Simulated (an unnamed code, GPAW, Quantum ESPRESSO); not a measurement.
# Monolayer T-MnO2: surface electronic structure, part 2 of 8

Wanted: the bands by layer, the work function or ionisation potential, and valence spectra of monolayer T-MnO2.

unnamed code, Quantum ESPRESSO 7.5 and GPAW 26.7.0; DFT, LDA+U, plane-wave PAW, default files, scalar-relativistic (the session's first sound run).

So far. Step 2 (The crystal that the slab is cut from): At this lattice the functional leaves a pressure of -3.5 GPa, which narrows the bands against the functional's own equilibrium.

### Step 3. Relaxation

System of this step: MnO2. The cell holds 3 atoms: 2 O and 1 Mn. Its edges and angles: a = 2.856 Å, b = 2.856 Å, c = 16.901 Å, α = 90.0°, β = 90.0°, γ = 120.0°. It derives from MnO2. How the cell was made: sheets cut from a layered crystal; 1 sheet. Regions: L1, 1 atom (1 O); L2, 1 atom (1 Mn); L3, 1 atom (1 O). Vacuum lies along c.

The cut or typed positions aren't at rest, and spectra shift with geometry, so the relaxation comes first. A dispersion term is on. Its parameters are those fitted for PBE, a rough choice beside LDA, which binds strongly by itself.

input.yaml reads:

```yaml
crystal:
  lattice:
    - [2.855588703, 0.0, 0.0]
    - [-1.427794351, 2.473012359, 0.0]
    - [0.0, 0.0, 16.900549744]
  atoms:
    - { symbol: O, position: [0.0, 0.0, 0.556227453] }
    - { symbol: Mn, position: [0.333333333, 0.666666667, 0.5], spin: 4.0 }
    - { symbol: O, position: [0.666666667, 0.333333333, 0.443772547] }
magnetization:
  spin_polarized: true
kpoints:
  mp_grid: { grid: [12, 12, 1] }
scf:
  occupations: { method: fermi_dirac, width: 0.05 }
  n_extra_bands: 8
hamiltonian:
  xc: lda
  pseudopotentials: { kind: paw }
  dispersion: d3bj
  hubbard: [{ species: Mn, l: d, u_eff: 3.9 }]
output:
  forces: true
  write_potential: true
  volumetric_format: []
relax:
  f_tol: 0.03
  max_steps: 45
```

Run with:

```bash
dft run input.yaml --threads 8 --pin off --max-ram 14336MiB --backend cpu --events-out ev --progress --plain --runs-dir out
```

Numbers of over 12 decimals in the logs are rounded to 6 here.

What it wrote:

```text
Warning: the engine holds no damping parameters fitted to this dispersion correction and functional, so the run takes those fitted to pbe (hamiltonian.dispersion, under Limitations)
[...]
Crystal: 3 atoms, lattice volume = 119.350 Å³
Basis set: ecut = 420 eV, 2337 PW (Γ)
Bands: 22, of which v1, the nominal top of the filled ones, is band 14 counted from 1 (13 counted from 0)
Symmetry: 12 space group operations
[...]
k-points: 19 of 144
[...]
Starting moments: Σ|m| = 4 μB on 1 of 3 sites
[...]
SCF iter   1: F=—  HF=-4950.879302 eV  |F-HF|=—  |Δ(HF+E_count)|=         —  Δρ=6.32e-2 (↑6.32e-2 ↓5.27e-2)  dr2=1.30e1  dr2_m=5.44e-1  M=3.000 μB ∫|m|=3.616 μB  β_m=0.30  ethr=3.10e-3  ⟨swp⟩=8.1  Hψ=4843  notcnv=0  defer=2
[...]
SCF iter  13: F=-4949.075606 eV  HF=-4949.075606 eV  |F-HF|=5.30e-9  |Δ(HF+E_count)|=   7.29e-7  Δρ=5.97e-6 (↑5.97e-6 ↓3.80e-6)  dr2=8.39e-9  dr2_m=2.44e-8  M=3.000 μB ∫|m|=3.401 μB  ethr=1.17e-9  ⟨swp⟩=8.6  Hψ=5321  notcnv=0
SCF 1 converged in 13 iterations: F = -4949.075606 eV  dr2 = 8.39e-9
[...]
relax step   1: F+E_penalty+E_count = -4949.07560593 eV  Δ(F+E_penalty+E_count) = +0.000e0 eV  max|allowed force component| = 3.785e-1 eV/Å  Δτ_max = 0.0000 Å  (13 SCF iters, dr2 threshold 2.25e-5 eV, accepted)
[...]
Starting moments: Σ|m| = 4 μB on 1 of 3 sites; this step starts from the density that it was given
[...]
iter 1 solved again at ethr=5.70e-6 eV; its pass at ethr=3.10e-3 eV (dr2=1.54e-3 eV) is discarded
[...]
SCF iter   5: F=-4949.081711 eV  HF=-4949.081711 eV  |F-HF|=4.98e-7  |Δ(HF+E_count)|=   2.04e-5  Δρ=6.33e-5 (↑6.33e-5 ↓3.21e-5)  dr2=1.33e-6  dr2_m=2.33e-6  M=3.000 μB ∫|m|=3.387 μB  ethr=3.32e-8  ⟨swp⟩=12.2  Hψ=5794  notcnv=0
SCF 2 converged in 5 iterations: F = -4949.081711 eV  dr2 = 1.33e-6
relax step   2: F+E_penalty+E_count = -4949.08171080 eV  Δ(F+E_penalty+E_count) = -6.105e-3 eV  max|allowed force component| = 1.673e-1 eV/Å  Δτ_max = 0.0112 Å  (5 SCF iters, dr2 threshold 8.95e-6 eV, accepted)
SCF iter   1: F=—  HF=-4949.083462 eV  |F-HF|=—  |Δ(HF+E_count)|=         —  Δρ=7.51e-4 (↑7.51e-4 ↓4.53e-4)  dr2=9.86e-4  dr2_m=9.77e-5  M=3.000 μB ∫|m|=3.382 μB  β_m=0.30  ethr=3.60e-5  ⟨swp⟩=2.9  Hψ=1958  notcnv=0  defer=135
[...]
SCF iter   6: F=-4949.083186 eV  HF=-4949.083186 eV  |F-HF|=7.72e-8  |Δ(HF+E_count)|=   8.40e-7  Δρ=2.11e-5 (↑2.11e-5 ↓1.40e-5)  dr2=1.32e-7  dr2_m=2.51e-7  M=3.000 μB ∫|m|=3.375 μB  ethr=2.51e-9  ⟨swp⟩=11.1  Hψ=5315  notcnv=0
SCF 3 converged in 6 iterations: F = -4949.083186 eV  dr2 = 1.32e-7
relax step   3: F+E_penalty+E_count = -4949.08318566 eV  Δ(F+E_penalty+E_count) = -1.475e-3 eV  max|allowed force component| = 5.201e-4 eV/Å  Δτ_max = 0.0087 Å  (6 SCF iters, dr2 threshold 1.75e-6 eV, accepted)
[...]
SCF iter   4: F=-4949.083186 eV  HF=-4949.083186 eV  |F-HF|=4.52e-10  |Δ(HF+E_count)|=   3.83e-8  Δρ=3.41e-6 (↑3.41e-6 ↓1.77e-6)  dr2=4.20e-9  dr2_m=5.33e-9  M=3.000 μB ∫|m|=3.375 μB  ethr=2.83e-10  ⟨swp⟩=8.2  Hψ=5068  notcnv=0
SCF 4 converged in 4 iterations: F = -4949.083186 eV  dr2 = 4.20e-9
relax step   4: F+E_penalty+E_count = -4949.08318579 eV  Δ(F+E_penalty+E_count) = -1.297e-7 eV  max|allowed force component| = 6.101e-4 eV/Å  Δτ_max = 0.0000 Å  (4 SCF iters, accepted)
NSCF: frozen V_eff on 19 k-points
the band table was solved once a step of the walk had ended and its energy, with any forces and stress, was formed, with the checks that follow a solve (5905 applications of the Hamiltonian). They found nothing against the state; the energy, forces and stress were not computed again (output.eigenvalues in the input reference)
WARN: The output density's exchange-correlation potential varies sharply where the density is thin. Do not read a vacuum level from v_tot or v_xc, or from such a field of the output density. On a cell that repeats whose density bears no net charge and no dipole along the vacuum's axis use v_es (v_loc + v_h of the components); under efield.dipole_correction with no amplitude use v_es + v_field, which holds any externa [...]
SCF converged after 4 iterations
Magnetization: 3.0000 μB (15.0000 up, 12.0000 down)
Absolute magnetization: 3.3768 μB (∫|ρ↑−ρ↓|, with the PAW one-centre terms)
[...]
Per-site moments (μB) at R_I (Å): [(-0.075577, 0.780897), (2.716009, 0.780897), (-0.075577, 0.780897)]
Free energy (F): -4949.083186 eV
[...]
Internal energy: -4949.083186 eV  (E = F + TS)
E sigma→0 (E₀):  -4949.083186 eV
Fermi energy:    -3.298752 eV
[...]
--- Forces (eV/Å), atoms counted from 1 ---
  atom   1  O     -0.00000000     0.00000000    -0.00061005
  atom   2  Mn    -0.00000000     0.00000000     0.00000000
  atom   3  O      0.00000000    -0.00000000     0.00061005
  max |Σ_I F_I| component: 9.25e-18 eV/Å
--- Band table (eV; the first three rows and the last of 38) ---
  k-point 0 ↑: bands = [... 10 lower, -7.8485, -5.3422, -4.9471, -4.9471, -4.6195, -0.8780, -0.8780, 3.1973, ... 4 higher]
  k-point 1 ↑: bands = [... 10 lower, -7.9418, -5.2923, -5.1729, -4.9082, -4.4958, -1.1323, -0.9351, 3.4293, ... 4 higher]
  k-point 2 ↑: bands = [... 10 lower, -8.2273, -5.7688, -4.8856, -4.8028, -4.5172, -1.7143, -1.0566, 4.0495, ... 4 higher]
  k-point 18 ↓: bands = [... 10 lower, -6.2633, -6.2633, -1.3190, -0.7260, -0.7260, 0.5156, 0.5156, 9.8335, ... 4 higher]
Occupation matrices written to <dir>
--- The result so far, ahead of a search for a lower minimum behind the relaxation; the run's own can be another ---
--- Relaxed structure (4 steps of the walk, 4 accepted, 0 SCFs on fresh bases) ---
  F+E_penalty+E_count = -4949.08318579 eV   max|allowed force component| = 6.101e-4 eV/Å
  atoms:
    - { symbol: O, position: [0, 4.46210085058404e-19, 0.555051] }
    - { symbol: Mn, position: [0.333333, 0.666667, 0.5] }
    - { symbol: O, position: [0.666667, 0.333333, 0.444949] }
--- Search for a lower minimum behind the relaxation: the rows below count on from the relaxation's ---
SCF iter   1: F=—  HF=-4950.755303 eV  |F-HF|=—  |Δ(HF+E_count)|=         —  Δρ=6.72e-2 (↑6.72e-2 ↓5.21e-2)  dr2=1.30e1  dr2_m=7.69e-1  M=3.000 μB ∫|m|=3.569 μB  β_m=0.30  ethr=3.10e-3  ⟨swp⟩=8.2  Hψ=4853  notcnv=0  defer=4
[...]
SCF iter  17: F=-4949.083186 eV  HF=-4949.083186 eV  |F-HF|=4.64e-11  |Δ(HF+E_count)|=   1.12e-9  Δρ=1.58e-7 (↑1.58e-7 ↓9.84e-8)  dr2=5.97e-11  dr2_m=1.83e-12  M=3.000 μB ∫|m|=3.375 μB  ethr=1.18e-12  ⟨swp⟩=1.2  Hψ=2309  notcnv=0
SCF 1 converged in 17 iterations: F = -4949.083186 eV  dr2 = 5.97e-11
a single-point calculation of the run's input, under the relaxation's own `scf.mixing.negative_modes` where the relaxation goes by `scf.lower_state_search: light` itself or types `scf.max_iter`, was made at the relaxed geometry, from the atoms, in 17 SCF iterations in all. It converged -0.0 meV from the relaxation's final energy, with moments (-0.08, 2.72, -0.08 Bohr magnetons, atom by atom), which does not count as lower, and the relaxation's result stands. No further magnetic order was relaxed to its end, and one can end lower (see `relax.adjacent_minimum`).
SCF converged after 4 iterations
Magnetization: 3.0000 μB (15.0000 up, 12.0000 down)
Absolute magnetization: 3.3768 μB (∫|ρ↑−ρ↓|, with the PAW one-centre terms)
[...]
Per-site moments (μB) at R_I (Å): [(-0.075577, 0.780897), (2.716009, 0.780897), (-0.075577, 0.780897)]
Free energy (F): -4949.083186 eV
[...]
Internal energy: -4949.083186 eV  (E = F + TS)
E sigma→0 (E₀):  -4949.083186 eV
Fermi energy:    -3.298752 eV
[...]
--- Forces (eV/Å), atoms counted from 1 ---
  atom   1  O     -0.00000000     0.00000000    -0.00061005
  atom   2  Mn    -0.00000000     0.00000000     0.00000000
  atom   3  O      0.00000000    -0.00000000     0.00061005
  max |Σ_I F_I| component: 9.25e-18 eV/Å
--- Band table (eV; the first three rows and the last of 38) ---
  k-point 0 ↑: bands = [... 10 lower, -7.8485, -5.3422, -4.9471, -4.9471, -4.6195, -0.8780, -0.8780, 3.1973, ... 4 higher]
  k-point 1 ↑: bands = [... 10 lower, -7.9418, -5.2923, -5.1729, -4.9082, -4.4958, -1.1323, -0.9351, 3.4293, ... 4 higher]
  k-point 2 ↑: bands = [... 10 lower, -8.2273, -5.7688, -4.8856, -4.8028, -4.5172, -1.7143, -1.0566, 4.0495, ... 4 higher]
  k-point 18 ↓: bands = [... 10 lower, -6.2633, -6.2633, -1.3190, -0.7260, -0.7260, 0.5156, 0.5156, 9.8335, ... 4 higher]
--- Relaxed structure (4 steps of the walk, 4 accepted, 0 SCFs on fresh bases) ---
  F+E_penalty+E_count = -4949.08318579 eV   max|allowed force component| = 6.101e-4 eV/Å
  atoms:
    - { symbol: O, position: [0, 4.46210085058404e-19, 0.555051] }
    - { symbol: Mn, position: [0.333333, 0.666667, 0.5] }
    - { symbol: O, position: [0.666667, 0.333333, 0.444949] }
```

The job ended after 12 s (8 threads of Arm Neoverse N1, shared host; peak memory 0.54 GiB).

Relaxation path:

```tsv
step	energy less that of the first step (eV)	largest force component (eV/Å)
1	0.0000	0.3785
2	-0.0061	0.1673
3	-0.0076	0.0005
4	-0.0076	0.0006
4	-0.0076	0.0006
```

The run keeps the 12 symmetry operations that it works with, so distortions that break them were not tested.

The atoms that moved most (Å):

```tsv
atom	dx	dy	dz	length
O1	0.000	0.000	-0.020	0.020
O3	0.000	0.000	0.020	0.020
```

The relaxed structure:

```xyz
3
Lattice="2.8556 0.0000 0.0000 -1.4278 2.4730 0.0000 0.0000 0.0000 16.9005" Properties=species:S:1:pos:R:3
O     0.0000    0.0000    9.3807
Mn    0.0000    1.6487    8.4503
O     1.4278    0.8243    7.5199
```

Numbers from this step:

```yaml
free_energy: -4949.0832 eV
fermi_energy: -3.299 eV
magnetization: 3.000 μB
absolute_magnetization: 3.377 μB
site_moments: -0.07558, 2.716, -0.07558 μB
gap_on_the_k_mesh: 2.295 eV
ionisation_potential_upper_face: 8.668 eV
upper_vacuum_level_less_the_lowest_empty_level_kohn_sham_affinity: 6.373 eV
ionisation_potential_lower_face: 8.668 eV
```

The relaxation ends 2.5 meV an atom lower, with a largest force component of 6.1e-4 eV/Å.

### Step 4. Layer-resolved bands, DOS and potential

The main run: bands along the zone's path, the projected DOS and the planar potential.

input.yaml reads:

```yaml
crystal:
  lattice:
    - [2.8555887027, -3.0e-10, 0.0]
    - [-1.4277943511, 2.4730123594, 0.0]
    - [0.0, 0.0, 16.900549744]
  atoms:
    - { symbol: O, position: [0.0, 0.0, 0.5550512437] }
    - { symbol: Mn, position: [0.3333333333, 0.6666666667, 0.5], spin: 4.0 }
    - { symbol: O, position: [0.6666666667, 0.3333333333, 0.4449487563] }
magnetization:
  spin_polarized: true
kpoints:
  mp_grid: { grid: [18, 18, 1] }
scf:
  occupations: { method: fermi_dirac, width: 0.05 }
  n_extra_bands: 8
hamiltonian:
  xc: lda
  pseudopotentials: { kind: paw }
  hubbard: [{ species: Mn, l: d, u_eff: 3.9 }]
output:
  forces: true
  write_potential: true
  volumetric_format: []
  efg: { contact_densities: true }
  dos:
    projected: true
    de: 0.05
    e_range: [-30, 12]
    method: { smearing: { sigma: 0.15, scheme: gaussian } }
  eigenstates:
    kpoints:
      - [0.33333333, 0.33333333, 0.0]
      - [0.31666667, 0.31666667, 0.0]
      - [0.3, 0.3, 0.0]
      - [0.28333333, 0.28333333, 0.0]
      - [0.26666667, 0.26666667, 0.0]
      - [0.25, 0.25, 0.0]
      # [... 40 more points ...]
      - [0.36666667, 0.26666667, 0.0]
      - [0.35, 0.3, 0.0]
    e_range: [-8.0, 4.0]
    unfold:
      supercell_matrix: [[1, 0, 0], [0, 1, 0], [0, 0, 1]]
      layers:
        axis: 3
        edges: [0.20827, 0.415364, 0.464498, 0.535502, 0.584636, 0.79173]
```

What it wrote:

```text
[...]
Crystal: 3 atoms, lattice volume = 119.350 Å³
Basis set: ecut = 420 eV, 2337 PW (Γ)
Bands: 22, of which v1, the nominal top of the filled ones, is band 14 counted from 1 (13 counted from 0)
Symmetry: 12 space group operations
[...]
k-points: 37 of 324
[...]
Starting moments: Σ|m| = 4 μB on 1 of 3 sites
[...]
SCF iter   1: F=—  HF=-4950.486685 eV  |F-HF|=—  |Δ(HF+E_count)|=         —  Δρ=6.72e-2 (↑6.72e-2 ↓5.21e-2)  dr2=1.30e1  dr2_m=7.70e-1  M=3.000 μB ∫|m|=3.570 μB  β_m=0.30  ethr=3.10e-3  ⟨swp⟩=8.1  Hψ=9503  notcnv=0  defer=4
[...]
SCF iter  15: F=-4948.814149 eV  HF=-4948.814149 eV  |F-HF|=1.56e-10  |Δ(HF+E_count)|=   1.37e-9  Δρ=2.71e-7 (↑2.29e-7 ↓2.71e-7)  dr2=1.86e-10  dr2_m=2.55e-11  M=3.000 μB ∫|m|=3.375 μB  ethr=4.22e-11  ⟨swp⟩=7.1  Hψ=8560  notcnv=0
SCF 1 converged in 15 iterations: F = -4948.814149 eV  dr2 = 1.86e-10
[...]
SCF converged after 15 iterations
an eigenvalue changed by more than its tolerance at an iteration that met the thresholds in force, so the SCF went on 1 time: the last check found none over its tolerance
Magnetization: 3.0000 μB (15.0000 up, 12.0000 down)
Absolute magnetization: 3.3767 μB (∫|ρ↑−ρ↓|, with the PAW one-centre terms)
[...]
Per-site moments (μB) at R_I (Å): [(-0.075553, 0.780897), (2.715967, 0.780897), (-0.075553, 0.780897)]
Free energy (F): -4948.814149 eV
[...]
Internal energy: -4948.814149 eV  (E = F + TS)
E sigma→0 (E₀):  -4948.814149 eV
Fermi energy:    -3.300499 eV
[...]
--- Forces (eV/Å), atoms counted from 1 ---
  atom   1  O     -0.00000000    -0.00000000     0.01624250
  atom   2  Mn    -0.00000000    -0.00000000     0.00000000
  atom   3  O      0.00000000     0.00000000    -0.01624250
  max |Σ_I F_I| component: 1.85e-17 eV/Å
[...]
atom   1  O  V_zz =    -3.385750   η = 0.0000   by run symmetry: allowed
[...]
atom   2  Mn V_zz =    +1.869575   η = 0.0000   by run symmetry: allowed
[...]
atom   3  O  V_zz =    -3.385750   η = 0.0000   by run symmetry: allowed
[...]
--- Band table (eV; the first three rows and the last of 74) ---
  k-point 0 ↑: bands = [... 10 lower, -7.8485, -5.3423, -4.9471, -4.9471, -4.6195, -0.8779, -0.8779, 3.1973, ... 4 higher]
  k-point 1 ↑: bands = [... 10 lower, -7.8896, -5.2638, -5.1327, -4.9274, -4.5367, -0.9950, -0.9044, 3.3023, ... 4 higher]
  k-point 2 ↑: bands = [... 10 lower, -8.0161, -5.4607, -5.0577, -4.8901, -4.4772, -1.3083, -0.9733, 3.5997, ... 4 higher]
  k-point 36 ↓: bands = [... 10 lower, -6.2633, -6.2633, -1.3191, -0.7260, -0.7260, 0.5155, 0.5155, 9.8334, ... 4 higher]
Occupation matrices written to <dir>
```

Elapsed: 11 s, on 8 threads; peak memory 0.63 GiB.

Numbers from this step:

| Quantity | Value |
| --- | --- |
| free energy | -4948.8141 eV |
| Fermi energy | -3.300 eV |
| site moments | -0.07555, 2.716, -0.07555 μB |
| gap on the k-mesh | 2.261 eV |
| zero of energy | valence-band maximum |
| upper vacuum level less the lowest empty level (Kohn–Sham affinity) | 6.407 eV |

A(k,E), total, spin up over k along the path and E. Zero: valence-band maximum.

Ten even steps from '_' (0.07 eV⁻¹) to '@' (3.15 eV⁻¹), each cell a mean:
```
________________________....________________________________
________________..::==**##**==--::........::::::::..________
....::::..::----==++==::::::====----------------======::::..
####**####**++==--::__________..--::..::----------==++**####
................__________________::----::..____________....
____________________________________________________________
____________________________________________________________
____________________________________________________________
______..::--==========------======--::..____________________
::::----::--**%%@@@@##%%@@@@##%%@@@@%%++==::..____..::::::..
##++--::==**++--::==##%%######++----++##++======++********##
::::--++++::..::----::........--==----==####++++==--::::::::
--====--::------..______________..::::--==****==--......----
::::--==--::..____________________________..==**####**++--::
++**++::..____________........____________..--==++##**++++++
@@**====--::....::--++######**==::..____..----::::--**%%%%@@
::==**++========**++--::::::--++##**========++++++======--::
======++++++====::..__________....--**######++++==--------==
..____..::++++--..______________..--++%%**++======::..____..
____....--==++**++==::::::::::--++**==::..........----::..__
++======--::::==**%%@@@@%%@@@@%%**--..______________..--==++
========--------::::--======----------::..__________..--====
```
Columns: k along the path (Å⁻¹) from 0 to 3.47; rows upwards: E (eV) from -6.55 to 4.33.

A(k,E), total, spin dn over k along the path and E. Zero: valence-band maximum.

Values in eV⁻¹, 12 rows by 16 columns, each cell a mean:
```
1.78 1.72 1.87 1.71 1.17 0.87 0.80 0.82 1.03 1.47 1.62 1.44 1.32 1.37 1.59 1.78
1.20 1.28 1.15 1.30 1.62 1.65 1.51 1.58 1.64 1.41 1.31 1.45 1.55 1.51 1.35 1.20
0.15 0.14 0.14 0.15 0.18 0.30 0.47 0.38 0.23 0.18 0.17 0.18 0.20 0.17 0.16 0.15
0.07 0.08 0.08 0.09 0.10 0.11 0.13 0.12 0.10 0.10 0.09 0.08 0.08 0.08 0.08 0.07
0.08 0.09 0.16 0.35 0.34 0.23 0.29 0.25 0.25 0.35 0.21 0.11 0.10 0.09 0.08 0.08
0.20 0.52 0.87 0.74 0.95 1.94 2.34 2.25 1.45 0.87 0.88 0.81 0.59 0.50 0.30 0.19
1.92 1.15 0.46 0.74 1.27 0.88 0.45 0.57 1.15 0.97 0.95 1.06 1.32 1.34 1.58 1.93
0.99 1.41 1.70 1.35 0.68 0.19 0.15 0.16 0.39 1.00 1.14 1.29 1.31 1.57 1.34 0.98
0.65 1.05 1.15 1.43 1.34 0.89 0.67 0.76 1.16 1.61 1.49 1.40 1.51 1.07 1.02 0.69
2.18 1.75 1.72 1.46 1.50 1.95 2.18 2.09 1.68 1.24 1.15 0.73 0.51 0.78 1.23 2.12
0.29 0.33 0.24 0.22 0.21 0.18 0.18 0.18 0.20 0.24 0.45 0.84 0.86 0.88 0.72 0.31
0.07 0.07 0.06 0.06 0.06 0.06 0.06 0.06 0.06 0.06 0.07 0.11 0.16 0.13 0.09 0.07
```
Columns: k along the path (Å⁻¹) from 0 to 3.47; rows upwards: E (eV) from -6.55 to 4.33.

A(k,E), top over k along the path and E. Zero: valence-band maximum.

Ten even steps from '0' (0.005 eV⁻¹) to '9' (0.357 eV⁻¹), each cell a mean:
```
000000000000000000000000000000
000011000001110000000000000000
001100111100000100111111111100
221111110000000010001111111122
000000000000000000110000000000
000000000000000000000000000000
000000000000000000000000000000
000000000000000000000000000000
000012333222122233210000000000
112224578755555787754210001111
332344212489999521234555554433
234321012222222221113445544432
764311111000000011122344333467
223344210000000001123333333332
221111110000000001111000123222
222221222110001122111111112322
122212223343334432222233322121
333333221111111111222321111223
000011110000000001132110001110
000001111000000011100011111000
000000012211111221000000000000
000000000011111000000000000000
```
Columns: k along the path (Å⁻¹) from 0 to 3.47; rows upwards: E (eV) from -6.55 to 4.33.

(Part 2 of 8 ends here.)

[Logs are printed without paths, hosts, clocks, repeated set-up lines and the standing remarks that a program may print on its own settings, such as how far it seeks lower states.]

[Hosts, paths, dates, database ids (printed as entryN), source tags and the programs' standing remarks are cut or masked in the printed files.]

[Maps of the electrostatic potential energy from the unnamed code leave out the sawtooth potential of an applied field or a dipole correction, so their vacuum need not be flat; work functions include it.]
